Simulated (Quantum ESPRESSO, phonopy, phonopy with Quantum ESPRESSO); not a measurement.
# AlP (F-43m): a volume series of phonon spectra, part 2 of 2

Wanted: mode Grüneisen parameters of AlP and a free-energy fit over volumes.

Measurements to reproduce:
- heat capacity C_P per formula unit 42 J/mol/K and bulk modulus 86 GPa near room temperature (given in “High-Throughput Prediction of Finite-Temperature Properties using the Quasi-Harmonic Approximation”, 2016, arXiv:1603.06924)

Quantum ESPRESSO 7.5; DFT PBE, scalar-relativistic, plane waves, GBRV ultrasoft pseudopotentials.

So far. Step 16 (Lattice dynamics at this volume, V/V0 0.985): The time given is that of the 2 pw.x runs on displaced cells behind this step, not all of which are shown. Step 17 (Ground state at this cell, V/V0 1.03): The run ends at a pressure of -2.29 GPa.

The database entry behind the starting cell differs from later determinations by our own check (0.1 to 0.3 % short, probably kX units), so it need not match the best structure at ambient conditions.

## (18) Born charges and dielectric tensor

Contents of ph.in:

```
phonons
 &inputph
    prefix='x',
    outdir='./tmp',
    fildyn='x.dyn',
    tr2_ph=1.0d-18,
    epsil=.true.,
 /
0.000000000 0.000000000 0.000000000
```

Contents of scf.in:

```
 &control
    calculation='scf',
    prefix='x',
    outdir='./tmp',
    pseudo_dir='./pseudo',
    tprnfor=.true.,
    tstress=.true.,
 /
 &system
    ibrav=0,
    nat=2,
    ntyp=2,
    ecutwfc=40.0,
    ecutrho=240.0,
    occupations='fixed',
    nbnd=6,
 /
 &electrons
    conv_thr=1.0d-12,
    mixing_beta=0.7,
    electron_maxstep=100,
 /
ATOMIC_SPECIES
 Al     26.9815  Al.upf
 P      30.9738  P.upf
CELL_PARAMETERS angstrom
     0.000000000    2.779965094    2.779965094
     2.779965094    0.000000000    2.779965094
     2.779965094    2.779965094    0.000000000
ATOMIC_POSITIONS crystal
 Al     0.000000000   0.000000000   0.000000000
 P      0.250000000   0.250000000   0.250000000
K_POINTS automatic
 8 8 8 0 0 0
```

The run is started by

```sh
OMP_NUM_THREADS=1 mpirun -n 8 ph.x -nk 8 -in ph.in > ph.out
```

The job ended after 17 s (8 MPI ranks of Arm Neoverse V2, shared host; 2.3 min of CPU time).

ε∞:

```
8.45 0.00 0.00
0.00 8.45 0.00
0.00 0.00 8.45
```

The Born charges sum to zero within 0.044 e; the rest is removed before use. Acoustic frequencies in this log differ from zero by the error of the sum rule, which ph.x does not impose.

## (19) Forces on a displaced cell

System of this step: AlP. The cell holds 54 atoms: 27 Al and 27 P. Its edges and angles: a = 11.794 Å, b = 11.794 Å, c = 11.794 Å, α = 60.0°, β = 60.0°, γ = 60.0°. It derives from AlP, repeated 3×3×3.

Contents of disp-00001.in:

```
 &control
    calculation='scf',
    prefix='x',
    outdir='./tmp',
    pseudo_dir='./pseudo',
    tprnfor=.true.,
    disk_io='none',
 /
 &system
    ibrav=0,
    nat=54,
    ntyp=2,
    ecutwfc=40.0,
    ecutrho=240.0,
    occupations='fixed',
    nbnd=110,
 /
 &electrons
    conv_thr=1.0d-11,
    mixing_beta=0.7,
    electron_maxstep=100,
 /
ATOMIC_SPECIES
 Al     26.9815  Al.upf
 P      30.9738  P.upf
CELL_PARAMETERS angstrom
     0.000000000    8.339895282    8.339895282
     8.339895282    0.000000000    8.339895282
     8.339895282    8.339895282    0.000000000
ATOMIC_POSITIONS crystal
 Al     0.001695721   0.000000000   0.000000000
 Al     0.333333333   0.000000000   0.000000000
 Al     0.666666667   0.000000000   0.000000000
 Al     0.000000000   0.333333333   0.000000000
 Al     0.333333333   0.333333333   0.000000000
 Al     0.666666667   0.333333333   0.000000000
 Al     0.000000000   0.666666667   0.000000000
 Al     0.333333333   0.666666667   0.000000000
[... 42 atom lines left out ...]
 P      0.750000000   0.416666667   0.750000000
 P      0.083333333   0.750000000   0.750000000
 P      0.416666667   0.750000000   0.750000000
 P      0.750000000   0.750000000   0.750000000
K_POINTS automatic
 2 2 2 0 0 0
```

The run is started by

```sh
OMP_NUM_THREADS=1 mpirun -n 4 pw.x -nk 4 -in disp-00001.in > disp-00001.out
```

Elapsed: 11 min, on 4 MPI ranks.

## (20) Lattice dynamics at this volume, V/V0 1.03

This step: DFT PBE, scalar-relativistic, plane waves, GBRV ultrasoft pseudopotentials (phonopy with Quantum ESPRESSO 4.10.0 / 7.5).

Wall time 11 min (8 threads).

No mode is imaginary beyond numerical noise along the path. The highest zone-centre mode (no LO–TO term) moved by -3.5 % for a volume change of +3.0 %.

The time given is that of the 2 pw.x runs on displaced cells behind this step, not all of which are shown.

## (21) Ground state at this cell, V/V0 0.97

This step: DFT PBE, scalar-relativistic, plane waves, GBRV ultrasoft pseudopotentials (Quantum ESPRESSO 7.5).

System of this step: AlP. It takes space group F-43m (No. 216, cubic). Conventional cell: a = 5.450 Å, b = 5.450 Å, c = 5.450 Å, α = 90.00°, β = 90.00°, γ = 90.00°. Nearest to Al lie 4 P at 2.36 Å. Nearest to P lie 4 Al at 2.36 Å. Farther neighbours are not listed.

scf.in: that of step 18 with these lines changed.

```diff
@@ -26,5 +26,5 @@
 CELL_PARAMETERS angstrom
-     0.000000000    2.779965094    2.779965094
-     2.779965094    0.000000000    2.779965094
-     2.779965094    2.779965094    0.000000000
+     0.000000000    2.724901739    2.724901739
+     2.724901739    0.000000000    2.724901739
+     2.724901739    2.724901739    0.000000000
 ATOMIC_POSITIONS crystal
```

The run is started by

```sh
OMP_NUM_THREADS=1 mpirun -n 8 pw.x -nk 8 -in scf.in > scf.out
```

The job ended after 1.8 s (8 MPI ranks).

The run ends at a pressure of 2.68 GPa.

## (22) Zone-centre response

ph.in is that of step 18.

scf.in is that of step 21.

The run is started by

```sh
OMP_NUM_THREADS=1 mpirun -n 8 ph.x -nk 8 -in ph.in > ph.out
```

The job ended after 16 s (8 MPI ranks; 2.1 min of CPU time).

The Born charges sum to zero within 0.044 e; the rest is removed before use. Acoustic frequencies in this log differ from zero by the error of the sum rule, which ph.x does not impose.

## (23) A displaced supercell

System of this step: AlP. The cell holds 54 atoms: 27 Al and 27 P. Cell: a = 11.561 Å, b = 11.561 Å, c = 11.561 Å, α = 60.0°, β = 60.0°, γ = 60.0°. It derives from AlP, repeated 3×3×3.

disp-00001.in: that of step 19 with these lines changed.

```diff
@@ -26,7 +26,7 @@
 CELL_PARAMETERS angstrom
-     0.000000000    8.339895282    8.339895282
-     8.339895282    0.000000000    8.339895282
-     8.339895282    8.339895282    0.000000000
+     0.000000000    8.174705216    8.174705216
+     8.174705216    0.000000000    8.174705216
+     8.174705216    8.174705216    0.000000000
 ATOMIC_POSITIONS crystal
- Al     0.001695721   0.000000000   0.000000000
+ Al     0.001729987   0.000000000   0.000000000
  Al     0.333333333   0.000000000   0.000000000
```

The run is started by

```sh
OMP_NUM_THREADS=1 mpirun -n 4 pw.x -nk 4 -in disp-00001.in > disp-00001.out
```

It took 11 min on 4 MPI ranks.

## (24) Phonons, V/V0 0.97

This step: DFT PBE, scalar-relativistic, plane waves, GBRV ultrasoft pseudopotentials (phonopy with Quantum ESPRESSO 4.10.0 / 7.5).

Elapsed: 11 min, on 8 threads.

Phonopy, LO-TO term from ph.x's tensors. Phonon branches along the path, in cm⁻¹:

```tsv
point	branch 1	branch 2	branch 3	branch 4	branch 5	branch 6
Γ	0	0	0	443	443	497
halfway	113	113	219	428	428	475
X	142	142	364	410	412	412
halfway	142	158	354	395	413	425
U	140	189	334	377	416	437
jump to K	140	189	334	377	416	437
halfway	92	142	228	434	437	452
Γ	0	0	0	443	443	497
halfway	80	80	215	436	436	469
L	107	107	339	405	428	428
halfway	131	172	321	386	424	437
W	172	174	331	370	426	428
halfway	157	157	347	386	420	424
X	142	142	364	410	412	412
```

No mode is imaginary beyond numerical noise along the path. The highest zone-centre mode (no LO–TO term) moved by +3.7 % for a volume change of -3.0 %.

The time given is that of the 2 pw.x runs on displaced cells behind this step, not all of which are shown.

## (25) Self-consistent run, V/V0 1.05

This step: DFT PBE, scalar-relativistic, plane waves, GBRV ultrasoft pseudopotentials (Quantum ESPRESSO 7.5).

System of this step: AlP. It takes space group F-43m (No. 216, cubic). Conventional cell: a = 5.596 Å, b = 5.596 Å, c = 5.596 Å, α = 90.00°, β = 90.00°, γ = 90.00°. Nearest to Al lie 4 P at 2.42 Å. Nearest to P lie 4 Al at 2.42 Å. Farther neighbours are not listed.

scf.in: that of step 22 with these lines changed.

```diff
@@ -26,5 +26,5 @@
 CELL_PARAMETERS angstrom
-     0.000000000    2.724901739    2.724901739
-     2.724901739    0.000000000    2.724901739
-     2.724901739    2.724901739    0.000000000
+     0.000000000    2.797843174    2.797843174
+     2.797843174    0.000000000    2.797843174
+     2.797843174    2.797843174    0.000000000
 ATOMIC_POSITIONS crystal
```

The run is started by

```sh
OMP_NUM_THREADS=1 mpirun -n 8 pw.x -nk 8 -in scf.in > scf.out
```

Run time: 1.8 s. Hardware: 8 MPI ranks.

The run ends at a pressure of -3.63 GPa.

## (26) Zone-centre response

ph.in is that of step 22.

scf.in is that of step 25.

The run is started by

```sh
OMP_NUM_THREADS=1 mpirun -n 8 ph.x -nk 8 -in ph.in > ph.out
```

Elapsed: 15 s, on 8 MPI ranks; 2 min of CPU time.

The Born charges sum to zero within 0.044 e; the rest is removed before use. Acoustic frequencies in this log differ from zero by the error of the sum rule, which ph.x does not impose.

## (27) Forces on a displaced cell

System of this step: AlP. The cell holds 54 atoms: 27 Al and 27 P. Cell: a = 11.870 Å, b = 11.870 Å, c = 11.870 Å, α = 60.0°, β = 60.0°, γ = 60.0°. It derives from AlP, repeated 3×3×3.

disp-00001.in: that of step 23 with these lines changed.

```diff
@@ -26,7 +26,7 @@
 CELL_PARAMETERS angstrom
-     0.000000000    8.174705216    8.174705216
-     8.174705216    0.000000000    8.174705216
-     8.174705216    8.174705216    0.000000000
+     0.000000000    8.393529523    8.393529523
+     8.393529523    0.000000000    8.393529523
+     8.393529523    8.393529523    0.000000000
 ATOMIC_POSITIONS crystal
- Al     0.001729987   0.000000000   0.000000000
+ Al     0.001684885   0.000000000   0.000000000
  Al     0.333333333   0.000000000   0.000000000
```

The run is started by

```sh
OMP_NUM_THREADS=1 mpirun -n 4 pw.x -nk 4 -in disp-00001.in > disp-00001.out
```

Run time: 12 min. Hardware: 4 MPI ranks; 48 min of CPU time.

## (28) Phonons, V/V0 1.05

This step: DFT PBE, scalar-relativistic, plane waves, GBRV ultrasoft pseudopotentials (phonopy with Quantum ESPRESSO 4.10.0 / 7.5).

Wall time 12 min (8 threads).

No mode is imaginary beyond numerical noise along the path. The highest zone-centre mode (no LO–TO term) moved by -5.8 % for a volume change of +5.0 %.

The time given is that of the 2 pw.x runs on displaced cells behind this step, not all of which are shown.

## (29) How the modes move with volume

This step: DFT PBE, scalar-relativistic, plane waves, GBRV ultrasoft pseudopotentials (phonopy 4.10.0).

Numbers from this step:

```yaml
share_of_modes_with_a_negative_grueneisen_parameter: 0.332
```

Mean Grüneisen, by row:

```tsv
T (K)	heat-capacity-weighted mean	root mean square
50	-0.605	0.798
100	-0.141	0.906
200	0.376	1.064
300	0.509	1.105
500	0.579	1.127
800	0.604	1.134
```

Mean mode Grueneisen parameter against wavenumber:

```tsv
wavenumber (cm⁻¹)	mean mode Grueneisen parameter
8	-
24	-0.727
56	-0.427
72	-0.68
104	-0.724
120	-0.825
136	-0.728
168	-0.373
184	-0.225
200	0.123
232	0.926
248	0.935
281	0.899
297	0.895
313	0.939
345	1.13
361	1.22
377	1.32
409	1.46
425	1.34
457	1.03
473	1.02
```

Volume series, by row:

```tsv
V/V0	V (Å³/atom)	pressure (GPa)	E - E0 (meV/atom)	gap (eV)	zero-point energy (meV/atom)	lowest on the path (cm⁻¹)	highest at Gamma without the LO-TO term (cm⁻¹)
0.97	20.23	2.681	5.145	1.571	56.84	0	443.1
0.985	20.55	1.291	1.265	1.601	56	0	435
1	20.86	0.004	0	1.63	55.17	0	427.2
1.015	21.17	-1.187	1.153	1.658	54.36	0	419.6
1.03	21.48	-2.289	4.545	1.684	53.55	0	412.2
1.05	21.9	-3.631	12.26	1.717	52.51	0	402.6
```

Table of optical frequency at Gamma without the LO-TO term, mode 4 by V/V0:

```tsv
V/V0	optical frequency at Gamma without the LO-TO term, mode 4 (cm⁻¹)
0.9700	443
0.9850	435
1.0000	427
1.0150	420
1.0300	412
1.0500	403
```

Grüneisen at points, by row:

```tsv
point	branch	frequency (cm⁻¹)	mode Grüneisen parameter
Γ	4	427.2	1.21
Γ	6	481.9	1.02
X	1	147.6	-1.18
X	3	352.8	1.08
X	4	390.8	1.74
X	6	398.1	0.94
U	1	145.2	-1.09
U	2	191.9	-0.45
U	3	323.1	1.14
U	4	363.9	1.2
U	5	395.6	1.65
U	6	417.9	1.49
K	1	145.2	-1.09
K	2	191.9	-0.45
K	3	323.1	1.14
K	4	363.9	1.2
K	5	395.6	1.65
K	6	417.9	1.49
L	1	111.4	-1.21
L	3	334.7	0.47
L	4	386.7	1.51
L	5	409.3	1.46
W	1	175	-0.37
W	2	178.1	-0.71
W	3	319.7	1.19
W	4	358.8	1.05
W	5	406.5	1.6
W	6	407.5	1.63
```

## (30) Quasi-harmonic fit by phonopy

This step gave:

* volume expansion coefficient at 300 K: 10.97 1e-6/K
* isothermal bulk modulus at 300 K: 79.4 GPa
* C_P at 300 K: 20.82 J/mol-atom/K
* Grüneisen parameter at 300 K: 0.53

Table of energy (each curve on its own zero) by volume; values in meV/atom:

```tsv
volume (Å³/atom)	static	F at 0 K	F at 300 K	F at 900 K
20.233	5.15	7.24	7.62	10.8
20.546	1.27	2.53	2.82	4.9
20.858	0	0.44	0.59	1.44
21.171	1.15	0.77	0.75	0.28
21.484	4.55	3.36	3.13	1.28
21.901	12.3	10.0	9.46	5.66
```

Phonopy-qha, vinet fit of F(V) at each temperature; no electronic free energy. Qha vinet, by row:

```tsv
T (K)	fitted volume (Å³/atom)	alpha_V (1e-6/K)	B_T (GPa)	C_P (J/mol-atom/K)	Grueneisen
100	20.97	-0.75	80.92	8.56	-0.08903
150	20.97	3.13	80.63	13.54	0.2348
200	20.97	6.69	80.26	17.05	0.3976
250	20.98	9.22	79.84	19.33	0.4819
300	20.99	10.97	79.4	20.82	0.5302
350	21	12.21	78.96	21.82	0.5605
400	21.02	13.12	78.5	22.52	0.581
450	21.03	13.82	78.05	23.02	0.5957
500	21.05	14.38	77.59	23.4	0.6069
550	21.06	14.83	77.14	23.69	0.6157
600	21.08	15.22	76.68	23.92	0.623
650	21.09	15.56	76.23	24.11	0.6291
700	21.11	15.86	75.78	24.26	0.6345
750	21.13	16.13	75.33	24.38	0.6392
800	21.14	16.39	74.88	24.49	0.6435
850	21.16	16.62	74.44	24.58	0.6474
```

Volume expansion coefficient, phonopy-qha, Vinet against temperature:

temperature (K), volume expansion coefficient, phonopy-qha, Vinet (1e-6/K) and a bar from the least value:
```
       75       -1.8 
      100       -0.8 ##
      125        1.1 #####
      150        3.1 ########
      175        5.0 ###########
      225        8.1 ################
      250        9.2 ##################
      275       10.2 ###################
      300       11.0 #####################
      325       11.6 ######################
      350       12.2 #######################
      375       12.7 #######################
      400       13.1 ########################
      425       13.5 #########################
      450       13.8 #########################
      500       14.4 ##########################
      525       14.6 ###########################
      550       14.8 ###########################
      575       15.0 ###########################
      600       15.2 ############################
      625       15.4 ############################
      650       15.6 ############################
      675       15.7 ############################
      700       15.9 #############################
      725       16.0 #############################
      775       16.3 #############################
      800       16.4 #############################
      825       16.5 ##############################
      850       16.6 ##############################
      875       16.7 ##############################
```

The fit gives a volume expansion of 11.0 × 10⁻⁶/K at 300 K.

## (31) Outcome

| Property | Result |
| --- | --- |
| volume expansion coefficient at 300 K | 10.97 1e-6/K |
| isothermal bulk modulus at 300 K | 79.4 GPa |
| C_P at 300 K | 20.82 J/mol-atom/K |
| Grüneisen parameter at 300 K | 0.53 |
| mean mode Grüneisen parameter at 300 K | 0.509 |

In words: Near room temperature AlP expands by 11.0 × 10⁻⁶/K in volume by PBE, with C_P = 20.8 J/(mol K) per mole of atoms and B_T = 79.4 GPa. At low temperature the volume shrinks on warming, because modes with negative Grüneisen parameters outweigh the rest; the coefficient turns positive near 110 K. C_P at room temperature is 83 % of the classical 3R an atom, so the stiffest modes are still partly frozen out. A measured bulk modulus near room temperature is 86 GPa (arXiv:1603.06924); the calculated 79.4 GPa differs by -8 %. The table does not say whether its value is isothermal or adiabatic. A measured heat capacity per formula unit near room temperature is 42 J/mol/K (arXiv:1603.06924); the calculated 41.6 J/mol/K differs by -1 %. The heat-capacity-weighted Grüneisen parameter goes from -0.605 at 50 K to 0.604 at 800 K; 33 % of the modes stiffen on expansion. Weighting γ by the density of states and each mode's heat capacity at 300 K, the lowest third of the frequency range (cuts at 160 and 320 cm⁻¹) pulls the cell inward, while the rest pushes it outward. Among the labelled points γ is largest for branch 4 at X (391 cm⁻¹, 1.7) and most negative for branch 1 at L (111 cm⁻¹, -1.2).

[Logs are printed without paths, hosts, clocks, repeated set-up lines and the standing remarks that a program may print on its own settings, such as how far it seeks lower states.]

[Hosts, paths, dates, database ids (printed as entryN), source tags and the programs' standing remarks are cut or masked in the printed files.]

[A step with changed settings may run another functional than the one named; its input shows which.]

[Pressures of single members of a volume series are the stress at the run's cutoff; with an incomplete basis they can lie off −dE/dV of the same runs, and they are not shown converged.]
